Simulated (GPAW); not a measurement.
Sr2TaGaO6 (I4/m), treated twice.

It takes space group I4/m (No. 87, tetragonal). The conventional cell has a = 5.575 Å, b = 5.575 Å, c = 7.895 Å, α = 90.00°, β = 90.00°, γ = 90.00°. Nearest to Sr lie 12 O at 2.70 to 2.89 Å. Nearest to Ta lie 6 O at 1.97 to 1.98 Å. Nearest to Ga lie 6 O at 1.97 to 1.98 Å. Nearest to O lie 1 Ga at 1.97 Å and 1 Ta at 1.97 Å and 4 Sr at 2.79 Å. Nearest to O lie 1 Ga at 1.98 Å and 1 Ta at 1.98 Å and 4 Sr at 2.70 to 2.89 Å. Farther neighbours and most contacts between anions are not listed.

```xyz
10
Lattice="-2.7877 2.7877 3.9474 2.7877 -2.7877 3.9474 2.7877 2.7877 -3.9474" Properties=species:S:1:pos:R:3 pbc="T T T"
Sr    0.0000    2.7877    1.9737
Sr    2.7877    0.0000    1.9737
Ta    0.0000    0.0000    3.9474
Ga    0.0000    0.0000    0.0000
O     0.0000    0.0000    1.9729
O     0.0000    0.0000    5.9220
O     1.4892    1.2974    0.0000
O     1.4903   -1.2985    3.9474
O     1.2985    1.4903    3.9474
O     1.2974    4.0862    0.0000
```

The cell and positions come from the Crystallography Open Database and are kept as given unless a step says otherwise. Spin-orbit coupling is left out unless a run names it.

The first (GPAW, G0W0 on LDA, PAW, 4×4×4 mesh, 262 bands, screening to 96 eV, Godby-Needs plasmon pole) moved the gap on the mesh from 3.94 eV to 5.97 eV.

**Question.** What gap does the second give (GPAW, G0W0 on LDA, PAW, 4×4×4 mesh, 262 bands, screening to 96 eV, full frequency, Hilbert transform)?

5.90 eV, that is −0.07 eV from the first. These two treatments agree here; that need not hold for other pole counts or grids.

These stock PAW sets were not made for GW; the filled d or f shell of Ga and Ta lies in the frozen core, which bears on start and correction.

In the G0W0 run levels were corrected at 1 k point alone, so a gap called «on the mesh» is the least over those, and an edge elsewhere would be missed.

Measured cost of this study's runs, whether or not they are used above (GPAW, LDA, Sr2TaGaO6, 10 atoms, cutoff 600 eV), all on 4 MPI ranks of Intel Xeon Platinum 8488C (Sapphire Rapids), shared host:

| run | k-mesh | bands | screening cutoff | frequencies | wall time |
| --- | --- | --- | --- | --- | --- |
| SCF | 6×6×6 | – | – | – | 1.9 min |
| states at fixed density | 4×4×4 | 573 | – | – | 3.4 min |
| G0W0 | 4×4×4 | 262 | 96 eV | plasmon pole | 7.5 min |
| G0W0 | 4×4×4 | 262 | 96 eV | full frequency | 11 min |

Each time is that of one step. Some steps read the files of earlier runs, which need not all be listed here.

[Paths, hosts, dates, memory and timing lines, banners, echoed tables and standing remarks are left out of the program output.]

[Logs are printed without paths, hosts, clocks, repeated set-up lines and the standing remarks that a program may print on its own settings, such as how far it seeks lower states.]

[Runs of the session that timed out or met a known fault of the program may be left out.]

[Hosts, paths, dates, database ids (printed as entryN), source tags and the programs' standing remarks are cut or masked in the printed files.]
